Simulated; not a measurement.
**AgBr (Fm-3m): phonons at finite temperature**

Wanted: self-consistent phonon frequencies, thermal pressure and a stability verdict for AgBr.

Program: an electronic-structure code. Level of theory: DFT LDA, scalar-relativistic, plane waves, PAW; PAW set soft_1. Results are calculated unless marked as measured.

The database entry behind the starting cell differs from later determinations by our own check (about 0.6 % short of the room-temperature cell), so it need not match the best structure at ambient conditions.

### 1. The starting structure

It takes space group Fm-3m (No. 225, cubic). The conventional cell has a = 5.740 Å, b = 5.740 Å, c = 5.740 Å, α = 90.00°, β = 90.00°, γ = 90.00°. Nearest to Ag lie 6 Br at 2.87 Å. Nearest to Br lie 6 Ag at 2.87 Å. Farther neighbours and most contacts between anions are not listed.

Coordinates:

```cif
data_structure
_symmetry_space_group_name_H-M 'P 1'
_symmetry_Int_Tables_number 1
_cell_length_a 4.0590
_cell_length_b 4.0590
_cell_length_c 4.0590
_cell_angle_alpha 60.000
_cell_angle_beta 60.000
_cell_angle_gamma 60.000
_cell_volume 47.29
loop_
_atom_site_label
_atom_site_type_symbol
_atom_site_fract_x
_atom_site_fract_y
_atom_site_fract_z
_atom_site_occupancy
Ag1 Ag 0.00000 0.00000 0.00000 1
Br2 Br 0.50000 0.50000 0.50000 1
```

### 2. Probe on a coarse mesh

Before spending time, one coarse run tells the gap and the pressure of the starting cell.

input.yaml

```yaml
crystal:
  lattice:
    - [0.0, 2.87015, 2.87015]
    - [2.87015, 0.0, 2.87015]
    - [2.87015, 2.87015, 0.0]
  atoms:
    - { symbol: Ag, position: [0.0, 0.0, 0.0] }
    - { symbol: Br, position: [0.5, 0.5, 0.5] }
kpoints:
  mp_grid: { grid: [6, 6, 6] }
hamiltonian:
  xc: lda
  pseudopotentials: { kind: paw, paw: { folder: soft_1 }, xc_functional: pbe }
scf:
  occupations: { method: gaussian, width: 0.1 }
  lower_state_search: "off"
output:
  forces: true
  stress: true
  eigenvalues: true
```

The run is started by

```
> dft run input.yaml --threads 8 --pin off --max-ram 16384MiB --backend cpu --events-out ev --progress --plain --runs-dir out
```

Numbers of over 12 decimals in the logs are rounded to 6 here.

The program printed:

```text
Engine: dft, aarch64-unknown-linux-gnu
Pseudopotentials: kind: paw
Pseudopotential: Ag, paw, valence charge 19, recommended cutoff 420 eV (normal), soft_1/Ag.paw
Pseudopotential: Br, paw, valence charge 7, recommended cutoff 420 eV (normal), soft_1/Br.paw
Functional definition: SPW92
  exchange = slater_x
  correlation = pw_c
Crystal: 2 atoms, lattice volume = 47.287 Å³
Basis set: ecut = 420 eV, 941 PW (Γ)
Bands: 17, of which v1, the nominal top of the filled ones, is band 13 counted from 1 (12 counted from 0)
Symmetry: 48 space group operations
Space group: Fm-3m (ITA 225), of the structure as read, at distance tolerance 3.6e-5 Å
k-points: 16 of 216
Non-local potential: Ag, projectors of the file, l = 0: 3, l = 1: 2, l = 2: 2, l = 3: 1
Non-local potential: Br, projectors of the file, l = 0: 2, l = 1: 2, l = 2: 2
PAW form: soft (Blöchl's): semilocal exchange-correlation on the pseudo side does not see the compensation charge
PAW frozen core: Ag, regenerated for the run's functional, and the local potential with it (the file was generated under x = pbe(κ = 0.804, μ = 0.219515), c = pbe(β = 0.066725))
PAW frozen core: Br, regenerated for the run's functional, and the local potential with it (the file was generated under x = pbe(κ = 0.804, μ = 0.219515), c = pbe(β = 0.066725))
PAW one-centre angular grid: Ag, 590 points (default); XC on 64 Gauss nodes
PAW one-centre angular grid: Br, 110 points (default); XC on 64 Gauss nodes
Initial density: superposition of atomic densities (chi_scale 0.1, normalization cell, long waves kept (reshape's long-wave potential 0.00 eV rms))
Initial wavefunctions: pseudopotential atomic-orbital guess
Functional: x = slater, c = lda
SCF iter   1: F=—  HF=-10152.795596 eV  |F-HF|=—  |Δ(HF+E_count)|=         —  Δρ=3.84e-2  dr2=9.92e-1  ethr=3.10e-3  ⟨swp⟩=5.5  Hψ=1210  notcnv=0
preconditioner: auto → none  [insulator: Δε(μ)=0.414 eV  Ē_g=10.888 eV  σ=0.100 eV  W_gap=0.99  n_scr=14 (ndim 8)  ℏωp=22.9 eV  f_vac=0.007  D(μ)=0.00/eV (n_scr^D=0)  ε∞_Penn≈5.4]
SCF iter   2: F=—  HF=-10152.553492 eV  |F-HF|=—  |Δ(HF+E_count)|=   2.42e-1  Δρ=2.58e-2  dr2=2.86e-1  ethr=3.10e-3  ⟨swp⟩=3.4  Hψ=670  notcnv=0
SCF iter   3: F=—  HF=-10152.473575 eV  |F-HF|=—  |Δ(HF+E_count)|=   7.99e-2  Δρ=4.21e-3  dr2=2.60e-3  ethr=1.10e-3  ⟨swp⟩=2.1  Hψ=550  notcnv=0
SCF iter   4: F=—  HF=-10152.475460 eV  |F-HF|=—  |Δ(HF+E_count)|=   1.89e-3  Δρ=1.85e-3  dr2=8.35e-4  ethr=1.00e-5  ⟨swp⟩=2.1  Hψ=407  notcnv=0
SCF iter   5: F=—  HF=-10152.475565 eV  |F-HF|=—  |Δ(HF+E_count)|=   1.05e-4  Δρ=2.05e-4  dr2=2.80e-5  ethr=3.21e-6  ⟨swp⟩=2.0  Hψ=438  notcnv=0
SCF iter   6: F=—  HF=-10152.475584 eV  |F-HF|=—  |Δ(HF+E_count)|=   1.91e-5  Δρ=9.89e-5  dr2=5.75e-6  ethr=1.08e-7  ⟨swp⟩=2.0  Hψ=396  notcnv=0
SCF iter   7: F=—  HF=-10152.475583 eV  |F-HF|=—  |Δ(HF+E_count)|=   1.69e-6  Δρ=2.25e-5  dr2=2.93e-7  ethr=2.21e-8  ⟨swp⟩=2.2  Hψ=373  notcnv=0
SCF iter   8: F=-10152.475582 eV  HF=-10152.475582 eV  |F-HF|=2.68e-9  |Δ(HF+E_count)|=   8.58e-8  Δρ=2.36e-6  dr2=2.96e-9  ethr=3.85e-10  ⟨swp⟩=5.0  Hψ=952  notcnv=0
SCF 1 converged in 8 iterations: F = -10152.475582 eV  dr2 = 2.96e-9
  greatest PAW one-centre occupation: 1.001 electrons in one spin orbital (limit 2), on the Ag atom at site 0 (counted from 0), in its partial waves of l = 0
SCF converged after 8 iterations
Free energy (F): -10152.475582 eV
Harris-Foulkes:  -10152.475582 eV  (|F-HF|=2.68e-9)
Internal energy: -10152.475542 eV  (E = F + TS)
E sigma→0 (E₀):  -10152.475562 eV
Entropy (-TS):   -0.000041 eV (-0.020 meV/atom)
Fermi energy:    8.066216 eV
--- Per-component energies (eV) ---
  E_band       = -371.208708
  E_kinetic    = 599.902129
  E_local      = -3200.235337  (includes V_loc(G=0)·N_el)
  E_nonlocal   = 94.470663
  E_hartree    = 1477.309175
  E_xc         = -350.688701
  E_vxc        = -307.895053  (∫ρ·V_xc dr)
  E_paw        = -6052.846649  (= ΣΔE_a)
  E_vpaw       = -512.065668  (= ΣTr[D̂ρ^β])
  E_aug_tail   = 0.000372  (compensation charges beyond the density's cutoff)
  E_ewald      = -2721.318514
  E_core_change = 0.931319  (= ΣΔE_core)
  E_smearing   = -0.000041  (= −TS)
  E_closure    = -0.000000  (closes the sum)
  Σ components = -10152.475582   (vs F -10152.475582, Δ=0.00e0)
--- Forces (eV/Å), atoms counted from 1 ---
  atom   1  Ag    -0.00000000     0.00000000     0.00000000
  atom   2  Br     0.00000000    -0.00000000     0.00000000
  max |Σ_I F_I| component: 1.77e-30 eV/Å
--- Stress (GPa, compression-positive) ---
       -4.184522       0.000000      -0.000000
        0.000000      -4.184522       0.000000
       -0.000000       0.000000      -4.184522
  P = ⅓ Tr σ = -4.1845 GPa (-41.845 kbar)
--- Band table (eV; the first three rows and the last of 16) ---
  k-point 0: bands = [... 9 lower, 4.9978, 5.9216, 5.9216, 5.9216, 8.2297, 17.7021, 17.7021, 17.7021]
  k-point 1: bands = [... 9 lower, 5.0734, 5.4672, 6.6132, 6.6132, 9.5991, 15.7320, 16.8450, 16.8450]
  k-point 2: bands = [... 9 lower, 5.2311, 5.5559, 7.4754, 7.4754, 11.1175, 14.3031, 15.1377, 15.1377]
  k-point 15: bands = [... 9 lower, 5.4211, 5.4349, 5.5047, 6.1573, 10.6591, 14.9706, 15.8330, 15.9309]
```

It took 0.89 s on 8 threads of Arm Neoverse V1, shared host; peak memory 0.31 GiB; 1.8 s of CPU time.

Numbers from this step:

* pressure: -4.185 GPa
* volume per atom: 23.64 Å³/atom
* gap on the k-mesh: 0.3774 eV

The start is under -4.2 GPa at this level and looks like an insulator or semiconductor on this mesh.

### 3. Finding the static equilibrium

Phonons are second derivatives about a minimum, so cell and atoms are relaxed first, inside the symmetry of the start.

input.yaml, the sections that differ from step 2:

```yaml
kpoints:
  mp_grid: { grid: [10, 10, 10] }
scf:
  occupations: { method: gaussian, width: 0.02 }
  lower_state_search: "off"
output:
  forces: true
  stress: true
  eigenvalues: true
  write_density: true
  write_potential: true
  elf: true
  volumetric_format: npy
relax:
  adjacent_minimum: "off"
  f_tol: 0.005
  max_steps: 80
  cell: { stress_tol: 0.05 }
# crystal, hamiltonian: as in step 2
```

The program printed:

```text
[...]
Crystal: 2 atoms, lattice volume = 47.287 Å³
Basis set: ecut = 420 eV, 941 PW (Γ)
Bands: 17, of which v1, the nominal top of the filled ones, is band 13 counted from 1 (12 counted from 0)
Symmetry: 48 space group operations
[...]
k-points: 47 of 1000
[...]
SCF iter   1: F=—  HF=-10152.798338 eV  |F-HF|=—  |Δ(HF+E_count)|=         —  Δρ=3.85e-2  dr2=9.96e-1  ethr=3.10e-3  ⟨swp⟩=5.1  Hψ=3679  notcnv=0
[...]
SCF iter   8: F=-10152.477408 eV  HF=-10152.477408 eV  |F-HF|=1.84e-9  |Δ(HF+E_count)|=   7.01e-8  Δρ=1.96e-6  dr2=2.03e-9  ethr=3.85e-10  ⟨swp⟩=8.8  Hψ=5046  notcnv=0
SCF 1 converged in 8 iterations: F = -10152.477408 eV  dr2 = 2.03e-9
[...]
relax step   1: F+E_penalty+E_count = -10152.47740824 eV  Δ(F+E_penalty+E_count) = +0.000e0 eV  max|allowed force component| = 3.694e-29 eV/Å  Δτ_max = 0.0000 Å  P = -4.209 GPa  Ω = 47.287 Å³  (8 SCF iters, dr2 threshold 1.00e-7 eV, accepted)
Crystal: 2 atoms, lattice volume = 42.196 Å³
Basis set: ecut = 420 eV, 869 PW (Γ)
[...]
iter 1 solved again at ethr=4.27e-6 eV; its pass at ethr=3.10e-3 eV (dr2=1.11e-3 eV) is discarded
[...]
SCF iter   5: F=-10152.523598 eV  HF=-10152.523598 eV  |F-HF|=4.13e-8  |Δ(HF+E_count)|=   2.39e-7  Δρ=1.34e-5  dr2=6.56e-8  ethr=7.69e-10  ⟨swp⟩=9.1  Hψ=5755  notcnv=0
SCF 2 converged in 5 iterations: F = -10152.523598 eV  dr2 = 6.56e-8
[...]
relax step   2: F+E_penalty+E_count = -10152.52359763 eV  Δ(F+E_penalty+E_count) = -4.619e-2 eV  max|allowed force component| = 3.073e-30 eV/Å  Δτ_max = 0.0000 Å  P = +2.146 GPa  Ω = 42.196 Å³  energy of the carried Pulay correction = +1.047e-3 eV  (5 SCF iters, dr2 threshold 2.00e-7 eV, accepted)
Crystal: 2 atoms, lattice volume = 43.788 Å³
[...]
SCF iter   4: F=-10152.531638 eV  HF=-10152.531638 eV  |F-HF|=1.29e-8  |Δ(HF+E_count)|=   5.87e-6  Δρ=1.41e-5  dr2=3.56e-8  ethr=7.69e-10  ⟨swp⟩=8.1  Hψ=6288  notcnv=0
SCF 3 converged in 4 iterations: F = -10152.531638 eV  dr2 = 3.56e-8
relax step   3: F+E_penalty+E_count = -10152.53163802 eV  Δ(F+E_penalty+E_count) = -8.040e-3 eV  max|allowed force component| = 4.388e-30 eV/Å  Δτ_max = 0.0000 Å  P = -0.364 GPa  Ω = 43.788 Å³  energy of the carried Pulay correction = +7.069e-4 eV  (4 SCF iters, dr2 threshold 2.00e-7 eV, accepted)
[...]
relax step   4: F+E_penalty+E_count = -10152.53197816 eV  Δ(F+E_penalty+E_count) = -3.401e-4 eV  max|allowed force component| = 3.747e-30 eV/Å  Δτ_max = 0.0000 Å  P = -0.024 GPa  Ω = 43.550 Å³  energy of the carried Pulay correction = +7.570e-4 eV  (4 SCF iters, dr2 threshold 2.00e-7 eV, accepted)
[...]
SCF iter   6: F=-10152.531196 eV  HF=-10152.531196 eV  |F-HF|=0.00e0  |Δ(HF+E_count)|=  1.82e-11  Δρ=3.54e-8  dr2=2.28e-13  ethr=1.00e-12  ⟨swp⟩=5.0  Hψ=3243  notcnv=0
SCF 5 converged in 6 iterations: F = -10152.531196 eV  dr2 = 2.28e-13
relax step   5: F+E_penalty+E_count = -10152.53119574 eV  Δ(F+E_penalty+E_count) = +7.824e-4 eV  max|allowed force component| = 4.109e-30 eV/Å  Δτ_max = 0.0000 Å  P = -0.022 GPa  Ω = 43.550 Å³  stress off target by 2.23e-2 GPa  SCF on the basis re-selected at this cell (its energy is not comparable with the rows above)  (6 SCF iters)
basis re-selected at this cell: Δ(F+E_penalty+E_count) = +7.824e-4 eV, ΔP = +0.002 GPa vs the last step (what re-selecting the basis moved, of the pressure what is left beyond the Pulay correction that the steps carried, after the strain that the cell walked since its last selection, with what the two solves' SCF thresholds leave and, on support functions, any second-order correction that the steps lacked; it is no measure of the basis error at this ecutwfc). The dense FFT grid was sized anew with the basis: this SCF ran on 27×27×27 points, the steps before it on 30×30×30, so part of this shift can come from that change (see relax.cell in the input reference). [rest of the remark cut]
SCF converged after 6 iterations
Free energy (F): -10152.531196 eV
[...]
Internal energy: -10152.531196 eV  (E = F + TS)
E sigma→0 (E₀):  -10152.531196 eV
Fermi energy:    9.496425 eV
[...]
--- Stress (GPa, compression-positive) ---
       -0.022283      -0.000000      -0.000000
       -0.000000      -0.022283      -0.000000
       -0.000000      -0.000000      -0.022283
  P = ⅓ Tr σ = -0.0223 GPa (-0.223 kbar)
--- Band table (eV; the first three rows and the last of 47) ---
  k-point 0: bands = [... 9 lower, 6.0599, 7.0648, 7.0648, 7.0648, 9.6872, 19.1422, 19.1422, 19.1422]
  k-point 1: bands = [... 9 lower, 6.0931, 6.7324, 7.4413, 7.4413, 10.3524, 18.0088, 18.9362, 18.9362]
  k-point 2: bands = [... 9 lower, 6.1863, 6.6008, 8.0801, 8.0801, 11.5313, 16.7372, 17.9336, 17.9336]
  k-point 46: bands = [... 9 lower, 6.6108, 6.6134, 6.6728, 7.4089, 12.6242, 16.5047, 16.7564, 17.2350]
--- Relaxed structure (4 steps of the walk, 4 accepted, 1 SCFs on fresh bases) ---
  F+E_penalty+E_count = -10152.53119574 eV   max|allowed force component| = 4.109e-30 eV/Å   (the final SCF, on the basis selected at the relaxed cell)
  cell:  # Å, volume = 43.5495 Å³
    - [0, 2.792444, 2.792444]
    - [2.792444, 0, 2.792444]
    - [2.792444, 2.792444, 0]
  atoms:
    - { symbol: Ag, position: [0, 0, 0] }
    - { symbol: Br, position: [0.5, 0.5, 0.5] }
```

The job ended after 2.1 s (8 threads; peak memory 0.37 GiB; 13 s of CPU time).

Step by step:

```tsv
step	energy less that of the first step (eV)	largest force component (eV/Å)	pressure (GPa)	volume (Å³)
1	0.0000	0.0000	-4.21	47.29
2	-0.0462	0.0000	2.15	42.20
3	-0.0542	0.0000	-0.36	43.79
4	-0.0546	0.0000	-0.02	43.55
5*	-0.0538	0.0000	-0.02	43.55
```

Relaxation steps marked * repeat the geometry before them on a plane-wave basis chosen anew for their cell, so energy and pressure can jump there.

The run keeps the 48 symmetry operations that it works with, so distortions that break them were not tested.

```tsv
conventional cell, symmetrised	before	after	change
a (Å)	5.740	5.585	-2.7 %
b (Å)	5.740	5.585	-2.7 %
c (Å)	5.740	5.585	-2.7 %
volume (Å³/atom)	23.64	21.77	-7.9 %
```

The relaxed structure:

```cif
data_structure
_symmetry_space_group_name_H-M 'P 1'
_symmetry_Int_Tables_number 1
_cell_length_a 3.9491
_cell_length_b 3.9491
_cell_length_c 3.9491
_cell_angle_alpha 60.000
_cell_angle_beta 60.000
_cell_angle_gamma 60.000
_cell_volume 43.55
loop_
_atom_site_label
_atom_site_type_symbol
_atom_site_fract_x
_atom_site_fract_y
_atom_site_fract_z
_atom_site_occupancy
Ag1 Ag 0.00000 0.00000 0.00000 1
Br2 Br 0.50000 0.50000 0.50000 1
```

This step gave:

| Quantity | Value |
| --- | --- |
| pressure | -0.02228 GPa |
| gap on the k-mesh | 0.3837 eV |
| volume per atom | 21.77 Å³/atom |

Electrostatic potential energy in the ac plane of the conventional cell at fractional y = 0.000, with atoms of Ag and Br within 0.2 Å of it. With pseudopotentials it is smooth inside the atoms' cores, unlike the true potential.

Values in eV, 15 rows by 15 columns, each cell a mean:
```
 -5 -16  -7   9   9  -9 -43 -56 -52 -24   4  10   1 -16 -10
-16 -12   3  11  11   4 -16 -32 -25  -4   9  12   8  -6 -16
  0   5  10  13  13  11   6   2   4   9  12  13  12   8   1
 10  11  12  13  13  12  11  10  10  12  13  13  13  12  10
  3   7  11  13  13  10   5   1   3   9  12  13  12   9   4
-29 -13   5  11  11   2 -12 -16 -15  -5   9  12   9  -4 -24
-55 -40  -6   9   8  -8 -16  -6 -12 -15   3  10   4 -25 -52
-57 -47 -10   8   7 -11 -14   4  -6 -16   1  10   2 -32 -56
-48 -30  -1  10   9  -4 -16 -14 -16 -12   5  11   6 -16 -43
-12  -2   8  12  12   7  -4 -11  -8   2  10  12  11   4  -9
  8  10  12  13  13  12   9   7   8  11  13  13  13  11   9
  8  10  12  13  13  12  10   8   9  11  13  13  13  11   9
 -9  -3   8  12  12   8  -1 -10  -6   5  11  12  10   3  -7
-15 -16  -3  10  10  -2 -30 -47 -40 -13   7  11   5 -12 -16
  2 -15  -9   8   8 -12 -48 -57 -55 -29   3  10   0 -16  -5
```
Columns run along a (5.6 Å; values clipped at the 3rd and 97th percentile), rows up along c (5.6 Å), edges of the conventional cell, whose origin can differ from the input's. Atoms in or near the plane, at fractional coordinates: Ag at (0.00, 0.00), Ag at (0.50, 0.50), Br at (0.50, 0.00), Br at (0.00, 0.50).

Valence density in the ac plane of the conventional cell at fractional y = 0.000, with atoms of Ag and Br within 0.2 Å of it. It is the smooth field of the valence electrons, not physical close to the nuclei.

Ten steps, logarithmic in the rise over the least value, from '0' (0 e/Å³) to '9' (20 e/Å³), each cell a mean:
```
974123323321368
652112343321146
321001222210013
110000111100011
221001232100122
432112566411233
233214798621233
033225899631242
343113687521233
332112354210123
211001121100012
210001122100011
431012333210124
863113433321257
984223302421369
```
Columns run along a (5.6 Å), rows up along c (5.6 Å), edges of the conventional cell, whose origin can differ from the input's. Atoms in or near the plane, at fractional coordinates: Ag at (0.00, 0.00), Ag at (0.50, 0.50), Br at (0.50, 0.00), Br at (0.00, 0.50).

ELF in the ac plane of the conventional cell at fractional y = 0.000, with atoms of Ag and Br within 0.2 Å of it. It is the smooth field of the valence electrons, not physical close to the nuclei.

Ten even steps from '_' (0.06) to '@' (0.84), each cell a mean:
```
##++--..++@@**..==@@%%::::==##
++==::__==@@@@%%@@@@**....--==
::..____::++%%%%%%##--____..::
::::..____..::::::..______..::
%%##++..____..::....____--**%%
@@@@%%--__::==++==--....##@@@@
::##@@++..--++##**==..::%%@@==
__**@@++..--**@@##++::::%%%%..
++@@@@==..--++**++==..::%%@@**
@@@@##::__..------::__..++@@@@
++++--______......______::==++
....______::==++++--..______..
--::..__--##@@@@@@%%++..__::--
**==::..++@@@@**##@@##::..==++
%%**--..++@@++__::@@%%::::++##
```
Columns run along a (5.6 Å), rows up along c (5.6 Å), edges of the conventional cell, whose origin can differ from the input's. Atoms in or near the plane, at fractional coordinates: Ag at (0.00, 0.00), Ag at (0.50, 0.50), Br at (0.50, 0.00), Br at (0.00, 0.50).

The relaxation ends with a pressure of -0.02 GPa.

### 4. Tight relaxation

The relaxation is repeated with tighter thresholds on force and stress, since phonons are sensitive to what is left; a change of mesh or smearing in the input moves the cell too.

input.yaml, the sections that differ from step 3:

```yaml
crystal:
  lattice:
    - [0.0, 2.7924441981, 2.7924441981]
    - [2.7924441981, 0.0, 2.7924441981]
    - [2.7924441981, 2.7924441981, 0.0]
  atoms:
    - { symbol: Ag, position: [0.0, 0.0, 0.0] }
    - { symbol: Br, position: [0.5, 0.5, 0.5] }
scf:
  occupations: { method: fixed }
  lower_state_search: "off"
output:
  forces: true
  stress: true
  eigenvalues: true
relax:
  adjacent_minimum: "off"
  f_tol: 0.001
  max_steps: 60
  cell: { stress_tol: 0.01 }
# kpoints, hamiltonian: as in step 3
```

The program printed:

```text
[...]
Crystal: 2 atoms, lattice volume = 43.550 Å³
Basis set: ecut = 420 eV, 869 PW (Γ)
Bands: 17, of which v1, the nominal top of the filled ones, is band 13 counted from 1 (12 counted from 0)
Symmetry: 48 space group operations
[...]
k-points: 47 of 1000
[...]
k-point 46: bands = [... 9 lower, 6.6161, 6.6184, 6.6779, 7.4141, 12.6309, 16.5109, 16.7633, 17.2417]
--- Relaxed structure (3 steps of the walk, 3 accepted, 1 SCFs on fresh bases) ---
[...]
cell:  # Å, volume = 43.5343 Å³
    - [0, 2.792118, 2.792118]
    - [2.792118, 0, 2.792118]
    - [2.792118, 2.792118, 0]
  atoms:
    - { symbol: Ag, position: [0, 0, 0] }
    - { symbol: Br, position: [0.5, 0.5, 0.5] }
[key lines of the parts left out:]
SCF converged after 5 iterations
Free energy (F): -10152.531194 eV
Fermi energy:    9.309944 eV
P = ⅓ Tr σ = -0.0001 GPa (-0.001 kbar)
```

It took 1.5 s on 8 threads; peak memory 0.35 GiB.

Little changed from the start: no atom moved by 0.005 Å and no cell edge by 0.1 %.

This step gave:

```
pressure          : -8.65e-5 GPa
gap on the k-mesh : 0.3838 eV
```

The residual pressure is -8.7e-5 GPa, small enough for phonons.

(Part 1 of 2 ends here.)

[Logs are printed without paths, hosts, clocks, repeated set-up lines and the standing remarks that a program may print on its own settings, such as how far it seeks lower states.]

[Hosts, paths, dates, database ids (printed as entryN), source tags and the programs' standing remarks are cut or masked in the printed files.]

[A step with changed settings may run another functional than the one named; its input shows which.]
